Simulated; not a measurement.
# Bilayer P: surface electronic structure, part 2 of 2

Wanted: the bands by layer, the work function or ionisation potential, and valence spectra of bilayer P.

DFT, PBE, plane-wave PAW, default files, scalar-relativistic.

So far, work function, upper face (eV): step 3 (relaxation) 4.35.

## 4. Layer-resolved bands, DOS and potential (continued)

Window up to 0.9 eV. Shell moments, by row:

```tsv
element	shell	occupied states an atom	centre of occupied part (eV)	rms width of occupied part (eV)	centre up to the window's top (eV)	rms width up to the window's top (eV)
P	3s	1.621	-10.11	4.088	-9.824	4.392
P	3p	3.294	-5.316	3.403	-4.963	3.589
```

Recipe: projected DOS times atomic cross section and asymmetry factor (unpolarised light, 54.7° from the beam), occupied states only, Fermi edge at 77 K, a Lorentzian width of 0.05 eV growing by 0.08 eV per eV of binding energy, and a resolution of 0.2 eV. Each atom is damped by exp[−depth/(λ cos θ)], θ = 30° from the normal, λ from the universal curve. Curves are cut 10 eV under the photon energy, above any shell that the free atom's threshold puts out of reach, or at the lower edge of the window: 11.2 eV at 21.2 eV, 17.7 eV at 60 eV, 17.7 eV at 1486.7 eV and 17.7 eV at 8047.8 eV. Matrix elements of the solid and inelastic losses aren't modelled, nor non-dipole terms, which matter above 3 keV.

How the area divides among the shells (%):

```tsv
shell	21.2 eV	60 eV	1486.7 eV	8047.8 eV
P 3s	5.1	33.9	69.7	91.5
P 3p	94.9	66.1	30.3	8.5
```

Regions along c: top from 13.0 to 18.9 Å, middle from 9.3 to 13.0 Å.

States with weight above 0.08 nearest the zero at X of the zone, within the window kept, -7.9 to 1.2 eV (levels that the program groups as degenerate share a row):

```tsv
E (eV)	weight, total	weight, top	weight, middle
-4.45	2.00	0.61	0.78
-3.30	2.00	0.38	1.22
-3.25	2.00	0.87	0.25
-3.14	2.00	0.69	0.63
-1.67	2.00	0.74	0.51
-1.40	2.00	0.64	0.72
```

States with weight above 0.08 nearest the zero at Γ of the zone, within the window kept, -7.9 to 1.2 eV (levels that the program groups as degenerate share a row):

```tsv
E (eV)	weight, total	weight, top	weight, middle
-2.81	1.00	0.32	0.35
-2.59	1.00	0.31	0.38
-2.38	1.00	0.28	0.44
-2.28	1.00	0.26	0.47
-1.13	1.00	0.33	0.34
-0.12	1.00	0.31	0.38
0.12	1.00	0.32	0.35
0.65	1.00	0.27	0.46
0.70	1.00	0.32	0.36
0.96	1.00	0.36	0.27
```

States with weight above 0.08 nearest the zero at Y of the zone, within the window kept, -7.9 to 1.2 eV (levels that the program groups as degenerate share a row):

```tsv
E (eV)	weight, total	weight, top	weight, middle
-5.46	2.00	0.73	0.54
-5.33	2.00	0.65	0.69
-3.41	2.00	0.46	1.06
-3.39	2.00	0.68	0.63
-2.88	2.00	0.80	0.39
-2.52	2.00	0.57	0.85
0.65	2.00	0.72	0.55
0.69	2.00	0.53	0.94
1.10	2.00	0.47	1.05
```

States with weight above 0.08 nearest the zero at S of the zone, within the window kept, -7.9 to 1.2 eV (levels that the program groups as degenerate share a row):

```tsv
E (eV)	weight, total	weight, top	weight, middle
-5.92	4.00	1.15	1.70
-5.39	4.00	1.35	1.29
-2.10	4.00	1.22	1.56
```

The largest force component on a free atom is 0.116 eV/Å. The relaxation held a dispersion term that this run leaves out, so the two needn't agree; the term doesn't enter the levels. At the Fermi level the DOS is 0.21 states/eV a cell, a small value.

## 5. Before relaxation

The unrelaxed cell shows how much of the result comes from relaxation.

input.yaml reads:

```yaml
crystal:
  lattice:
    - [4.3793, 0.0, 0.0]
    - [0.0, 3.3164, 0.0]
    - [0.0, 0.0, 22.37276816]
  atoms:
    - { symbol: P, position: [0.41932, 0.5, 0.664771031] }
    - { symbol: P, position: [0.08068, 0.0, 0.664771031] }
    - { symbol: P, position: [0.91932, 0.0, 0.569531669] }
    - { symbol: P, position: [0.58068, 0.5, 0.569531669] }
    - { symbol: P, position: [0.41932, 0.0, 0.430468331] }
    - { symbol: P, position: [0.08068, 0.5, 0.430468331] }
    - { symbol: P, position: [0.91932, 0.5, 0.335228969] }
    - { symbol: P, position: [0.58068, 0.0, 0.335228969] }
kpoints:
  mp_grid: { grid: [6, 8, 1] }
scf:
  occupations: { method: fermi_dirac, width: 0.02 }
  n_extra_bands: 8
hamiltonian:
  xc: pbe
  pseudopotentials: { kind: paw }
output:
  forces: true
  write_potential: true
  volumetric_format: []
  efg: { contact_densities: true }
  dos:
    projected: true
    de: 0.05
    e_range: [-30, 12]
    method: { smearing: { sigma: 0.12, scheme: gaussian } }
  eigenstates:
    kpoints:
      - [0.5, 0.0, 0.0]
      - [0.45, 0.0, 0.0]
      - [0.4, 0.0, 0.0]
      - [0.35, 0.0, 0.0]
      - [0.3, 0.0, 0.0]
      - [0.25, 0.0, 0.0]
      # [... 40 more points ...]
      - [0.5, 0.07142857, 0.0]
      - [0.5, 0.03571429, 0.0]
    e_range: [-8.0, 6.0]
    unfold:
      supercell_matrix: [[1, 0, 0], [0, 1, 0], [0, 0, 1]]
      layers: { axis: 3, edges: [0.15644, 0.417614, 0.582386, 0.582832, 0.84356] }
```

On the command line:

```console
dft run input.yaml --threads 2 --pin off --max-ram 4096MiB --backend cpu --events-out ev --progress --plain --runs-dir out
```

Wall time 19 s (2 threads of Arm Neoverse V1, shared host); peak memory 0.61 GiB; 38 s of CPU time.

This step gave:

```
free energy                                    : -6045.2793 eV
Fermi energy                                   : 1.260 eV
gap by band count                              : 0.2666 eV
share of occupied states in no projected shell : 0.0162 of the occupied states in the window
DOS at the Fermi level                         : 0.1374 states/eV/cell
work function, upper face                      : 4.390 eV
work function, lower face                      : 4.390 eV
```

A(k,E), total over k along the path and E. Zero: Fermi level.

Ten even steps from '_' (0.04 eV⁻¹) to '@' (6.34 eV⁻¹), each cell a mean:
```
::--====++++==--::----::--##@@++--++::__________________....
____....--====--::--==----**######--________________________
________..::----::....----::..::::__________________________
____..____::----::..________________________________________
__::--....::....::::..______________________________________
::--::--::::::::::::--::____________________________..----::
++....==--::..____....--::________................::++######
--::::::==::......::::::--::....--==++++****======++++::..--
..==::--==++++--::::::----++====++++++========----==::__....
::++**++--==++++--::::::--++****--::........::--==::......::
@@**++........::==::::::--++##++..____________..::======++@@
**##**--......__::--------++**##++..__________..==--::::**##
--==++**==--::..__..::::----..::**==..________--========##::
--..::==++======....::--::..____..++==..____::++::..::##++==
..::..::====--==++----::..........::++==....++::____..++....
__..::::--++++**##++::..::--++++--..::******==..____==::____
______..::::----++**++==++**++**##**==**@@@@::____::==______
__________..::::--******==::....::==******##==::::++::______
__________::::::::--==....________....::..::++++**==________
________::--::::....--..____________________..==--..________
______..::____________::____________________________________
______::______________::____________________________________
```
Columns: k along the path (Å⁻¹) from 0 to 3.33; rows upwards: E (eV) from -7.7 to 1.15.

Peaks of A(k,E) at the labelled points: for each region the eleven nearest the zero at most, each over 6 % of that point's highest, and the highest may be left out; weight and spread sum the levels within three half widths or 0.3 eV, so near peaks share levels. Peaks of the spectral function, the first 40 of 59 rows:

```tsv
point	weight on	E (eV)	A (1/eV)	weight near the peak	rms spread of levels (eV)
X	total	-4.26	3.55	2	0
X	total	-3.2	9.559	6	0.028
X	total	-1.48	5.105	4	0.109
X	top	-4.26	1.092	0.61	0
X	top	-3.18	3.215	2.003	0.024
X	top	-1.52	1.841	1.437	0.108
X	middle	-4.26	1.362	0.779	0
X	middle	-3.2	3.145	1.979	0.031
X	middle	-1.42	1.469	1.115	0.107
Γ	total	-6.7	1.922	2	0.278
Γ	total	-6.16	2.092	2	0.278
Γ	total	-5.26	3.888	4	0.212
Γ	total	-5.02	3.803	4	0.212
Γ	total	-4.14	3.451	2	0.046
Γ	total	-2.36	4.234	4	0.19
Γ	total	-0.94	1.968	1	0
Γ	total	0.1	2.749	2	0.133
Γ	total	0.76	4.125	3	0.124
Γ	top	-6.7	0.621	0.66	0.278
Γ	top	-6.16	0.7	0.66	0.278
Γ	top	-5.26	1.216	1.287	0.211
Γ	top	-5.02	1.268	1.287	0.211
Γ	top	-4.14	1.16	0.677	0.046
Γ	top	-2.4	1.274	1.208	0.19
Γ	top	-0.94	0.641	0.328	0
Γ	top	0.1	0.891	0.645	0.133
Γ	top	0.76	1.318	0.983	0.128
Γ	middle	-6.7	0.679	0.679	0.278
Γ	middle	-6.16	0.689	0.679	0.278
Γ	middle	-5.26	1.445	1.416	0.213
Γ	middle	-4.16	1.122	0.639	0.046
Γ	middle	-2.34	1.685	1.572	0.189
Γ	middle	-0.94	0.684	0.343	0
Γ	middle	0.1	0.96	0.705	0.133
Γ	middle	0.76	1.477	1.025	0.115
Y	total	-5.32	6.046	4	0.054
Y	total	-3.3	6.956	6	0.246
Y	total	-2.78	4.858	8	0.37
Y	total	-2.46	4.412	4	0.176
Y	total	0.76	7.187	8	0.272
```

Maxima picked by a test of local sharpness, so broad peaks and shoulders can be missing; peaks within 0.45 eV of a curve's cut are left out. Valence peaks, by row:

```tsv
photon energy (eV)	binding energy (eV)	height (% of the maximum within 13 eV)	main shell	its share (%)
21.2	9.8	26.94	P 3p	79.37
21.2	5.55	81.56	P 3p	97.41
21.2	3.9	98.98	P 3p	97.59
21.2	1.85	100	P 3p	96.93
40.8	12.95	50.42	P 3s	78.06
40.8	9.85	56.5	P 3s	67.41
40.8	5.45	80.2	P 3p	81.44
40.8	3.9	95.51	P 3p	83.93
40.8	1.85	100	P 3p	80.48
1487	12.95	96.62	P 3s	92.07
1487	9.85	98.93	P 3s	87.1
1487	5.35	79.18	P 3p	56.08
1487	3.95	90.4	P 3p	60.9
1487	1.85	100	P 3p	55.54
5415	12.95	100	P 3s	97.41
5415	9.85	98.67	P 3s	95.64
5415	7	39.22	P 3s	85.03
5415	5.3	53.17	P 3s	72.22
5415	3.95	57.29	P 3s	67.57
5415	1.85	67.44	P 3s	72.21
8048	12.95	100	P 3s	98.2
8048	9.85	98.13	P 3s	96.94
8048	7.05	37.72	P 3s	89.73
8048	5.3	49.01	P 3s	78.99
8048	3.95	51.98	P 3s	75.08
8048	3.1	39.33	P 3s	73.4
8048	1.85	62.16	P 3s	78.98
```

The planar mean, electrostatic potential oscillates, so the rows of the table below give means over windows of 1 Å about each position, cut where the curve ends. Its maxima inside the range that stand out by 2 % of the span (Å: eV): 8.5: -0.957, 11.2: 3.26, 13.9: -0.957. Its minima: 7.5: -16.1, 9.5: -16.0, 12.8: -16.0, 14.9: -16.1.

From the Fermi level. The planar mean, electrostatic potential by z; means over each step:

```tsv
z (Å)	planar mean, electrostatic potential (eV)
0	4.39
1	4.39
2	4.39
3	4.39
4	4.39
5	4.34
6	3.38
7	-7.83
8	-8.80
9	-6.88
10	-10.0
11	2.43
12	-3.75
13	-12.0
14	-3.99
15	-12.8
16	1.39
17	4.24
18	4.38
19	4.39
20	4.39
21	4.39
22	4.39
```

Spectra as before, but with a recipe of its own (widths, and in some runs the light), which changes peak heights and what is resolved: Gaussian 0.15 eV, Lorentzian 0.2 eV plus 0.08 times the binding energy, unpolarised light, analyser at 54.7°, emission 0° from the normal, Fermi edge at 300 K; some photon energies differ too.

Levels are drawn here with a half width of 0.2 eV, so heights of A(k,E) don't compare between steps with other widths.

Side by side:

```tsv
quantity	this run	base run	difference
work function, upper face (eV)	4.3902	4.3308	0.0594
work function, lower face (eV)	4.3902	4.3308	0.0594
DOS at the Fermi level (states/eV/cell)	0.1374	0.2054	-0.068
```

One result that differs is the work function, upper face, 4.39 eV against 4.33 eV.

## 6. Constant-energy maps

Analysers record intensity over the zone at fixed energy, so the same weights are taken on a square grid of wave vectors.

input.yaml reads:

```yaml
crystal:
  lattice:
    - [4.3793, 0.0, 0.0]
    - [0.0, 3.3164, 0.0]
    - [0.0, 0.0, 22.37276816]
  atoms:
    - { symbol: P, position: [0.4193291259, 0.5, 0.6609755548] }
    - { symbol: P, position: [0.0806708741, 0.0, 0.6609755548] }
    - { symbol: P, position: [0.9199476442, 0.0, 0.5656110024] }
    - { symbol: P, position: [0.5800523558, 0.5, 0.5656110024] }
    - { symbol: P, position: [0.4199476442, 0.0, 0.4343889976] }
    - { symbol: P, position: [0.0800523558, 0.5, 0.4343889976] }
    - { symbol: P, position: [0.9193291259, 0.5, 0.3390244452] }
    - { symbol: P, position: [0.5806708741, 0.0, 0.3390244452] }
kpoints:
  mp_grid: { grid: [6, 8, 1] }
scf:
  occupations: { method: fermi_dirac, width: 0.02 }
  n_extra_bands: 8
hamiltonian:
  xc: pbe
  pseudopotentials: { kind: paw }
output:
  forces: true
  write_potential: true
  volumetric_format: []
  eigenstates:
    kpoints:
      - [0.18104, 0.3798098, 0.0]
      - [0.262936, 0.3798098, 0.0]
      - [0.344832, 0.3798098, 0.0]
      - [0.426728, 0.3798098, 0.0]
      - [-0.491376, 0.3798098, 0.0]
      - [-0.40948, 0.3798098, 0.0]
      # [... 113 more points ...]
      - [-0.081896, 0.0, 0.0]
      - [0.0, 0.0, 0.0]
    e_range: [-3.0, 1.5]
    unfold:
      supercell_matrix: [[1, 0, 0], [0, 1, 0], [0, 0, 1]]
      layers: { axis: 3, edges: [0.15644, 0.417614, 0.582386, 0.582832, 0.84356] }
```

Elapsed: 34 s, on 2 threads; peak memory 0.82 GiB.

Numbers from this step:

```yaml
free_energy: -6045.2414 eV
fermi_energy: 1.329 eV
gap_by_band_count: 0.2353 eV
work_function_upper_face: 4.331 eV
work_function_lower_face: 4.331 eV
```

A(k, E = -0.30 eV), top over kx and ky. Zero: Fermi level; centre [0, 0, 0]; axes [1, 0, 0], [0, 1, 0].

Ten even steps from '_' (0.01 eV⁻¹) to '@' (1.91 eV⁻¹):
```
__________________________________________
__________________________________________
__________________________________________
__________________________________________
__________________________________________
__________________________________________
__________________________________________
__________________________________________
____________________@@____________________
____________________..____________________
__________________..__..__________________
____________________..____________________
____________________@@____________________
__________________________________________
__________________________________________
__________________________________________
__________________________________________
__________________________________________
__________________________________________
__________________________________________
__________________________________________
```
Columns: kx (Å⁻¹) from -1.18 to 1.18; rows upwards: ky (Å⁻¹) from -1.18 to 1.18.

A(k, E = -0.80 eV), top over kx and ky. Zero: Fermi level; centre [0, 0, 0]; axes [1, 0, 0], [0, 1, 0].

Values in eV⁻¹, 12 rows by 16 columns, each cell a mean:
```
0.02 0.02 0.01 0.01 0.01 0.02 0.02 0.02 0.02 0.02 0.02 0.01 0.01 0.01 0.02 0.02
0.02 0.01 0.01 0.01 0.01 0.02 0.02 0.02 0.02 0.02 0.02 0.01 0.01 0.01 0.01 0.02
0.02 0.02 0.01 0.01 0.01 0.02 0.02 0.02 0.02 0.02 0.02 0.01 0.01 0.01 0.02 0.02
0.03 0.02 0.02 0.01 0.02 0.02 0.04 0.06 0.06 0.04 0.02 0.02 0.01 0.02 0.02 0.03
0.07 0.04 0.04 0.04 0.04 0.04 0.18 0.37 0.37 0.18 0.04 0.04 0.04 0.04 0.04 0.07
0.10 0.75 0.60 0.18 1.00 0.53 0.20 0.08 0.08 0.20 0.53 1.00 0.18 0.60 0.75 0.10
0.10 0.75 0.60 0.18 1.00 0.53 0.20 0.08 0.08 0.20 0.53 1.00 0.18 0.60 0.75 0.10
0.07 0.04 0.04 0.04 0.04 0.04 0.18 0.37 0.37 0.18 0.04 0.04 0.04 0.04 0.04 0.07
0.03 0.02 0.02 0.01 0.02 0.02 0.04 0.06 0.06 0.04 0.02 0.02 0.01 0.02 0.02 0.03
0.02 0.02 0.01 0.01 0.01 0.02 0.02 0.02 0.02 0.02 0.02 0.01 0.01 0.01 0.02 0.02
0.02 0.01 0.01 0.01 0.01 0.02 0.02 0.02 0.02 0.02 0.02 0.01 0.01 0.01 0.01 0.02
0.02 0.02 0.01 0.01 0.01 0.02 0.02 0.02 0.02 0.02 0.02 0.01 0.01 0.01 0.02 0.02
```
Columns: kx (Å⁻¹) from -1.18 to 1.18; rows upwards: ky (Å⁻¹) from -1.18 to 1.18.

Levels are drawn here with a half width of 0.05 eV, so heights of A(k,E) don't compare between steps with other widths.

In the map at -0.30 eV the intensity peaks 0.23 Å⁻¹ from the map's centre (the map runs past the first zone), and 0 % of the points pass 30 % of that peak; the grid step of 0.12 Å⁻¹ is coarse against sharp contours.

## 7. What came out

- work function: 4.33 eV

In words: The Fermi level of bilayer P lies 4.33 eV below the vacuum. At 21.2 eV the valence spectrum has its highest listed peaks within 10.8 eV at 1.9 eV (P 3p), 2.4 eV (P 3p), 4.0 eV (P 3p), 5.7 eV (P 3p) and 9.9 eV (P 3p). At 1486.7 eV the valence spectrum has its highest listed peaks within 17.2 eV at 1.9 eV (P 3p), 2.4 eV (P 3p), 4.0 eV (P 3p), 9.9 eV (P 3s) and 13.0 eV (P 3s). The shell named is the one with most of the intensity, cross sections included, not always the one with most states there. In the main run, from 1486.7 eV towards hard X-rays the P 3s share grows by 22 points, as its cross section falls more slowly with photon energy than those of the shells it gains on. With the starting positions, the work function moves from 4.33 to 4.39 eV. The in-plane lattice is the parent's, not this functional's own. Small or evenly spaced maxima in the DOS and spectra can be ripples of the k-mesh.

[Logs are printed without paths, hosts, clocks, repeated set-up lines and the standing remarks that a program may print on its own settings, such as how far it seeks lower states.]

[Hosts, paths, dates, database ids (printed as entryN), source tags and the programs' standing remarks are cut or masked in the printed files.]

[Maps of the electrostatic potential energy from the program leave out the sawtooth potential of an applied field or a dipole correction, so their vacuum need not be flat; work functions include it.]
